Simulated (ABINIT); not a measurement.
Planning a run of ABINIT 10.8.3 on CaF2 (Fluorite). The input:

```
acell 3*1.0 Angstrom
rprim 
  0.000000000000 2.785620000000 2.785620000000
  2.785620000000 -0.000000000000 2.785620000000
  2.785620000000 2.785620000000 0.000000000000
ntypat 2
znucl 20 9
natom 3
typat 1 2 2
xred 
  0.000000000000 0.000000000000 0.000000000000
  0.250000000000 0.250000000000 0.250000000000
  0.750000000000 0.750000000000 0.750000000000
pp_dirpath "pseudos"
pseudos "Ca.upf, F.upf"
ecut 36
ngkpt 4 4 4
nshiftk 1
shiftk 0 0 0
kptopt 1
chksymbreak 0
irdden 1
istwfk *1
nband 157
prtvol 0
optdriver 6
gwr_task "HDIAGO"
paral_kgb 0
occopt 1
indata_prefix "in"
outdata_prefix "out"
tmpdata_prefix "tmp"
```

```sh
OMP_NUM_THREADS=1 mpirun -n 8 abinit run.abi > log
```

**Question.** How long will it take on 8 MPI ranks of Arm Neoverse N1, shared host, and how much memory?

It took 40 s; on shared hardware allow 20 s to 81 s. Peak host memory was 4.3 GiB.

[Paths, hosts, dates, memory and timing lines, banners, echoed tables and standing remarks are left out of the program output.]

[Logs are printed without paths, hosts, clocks, repeated set-up lines and the standing remarks that a program may print on its own settings, such as how far it seeks lower states.]

[Runs of the session that timed out or met a known fault of the program may be left out.]

[Hosts, paths, dates, database ids (printed as entryN), source tags and the programs' standing remarks are cut or masked in the printed files.]

[G0W0 gaps are taken among the corrected bands and points alone; a level outside them can change the order at an edge.]

[Where the unnamed code stands beside ABINIT at settings called matched, ABINIT's density can come from a denser mesh and the files from another edition; pairs whose starting gaps differed by over 0.03 eV were left out, so agreement reads better than it is.]
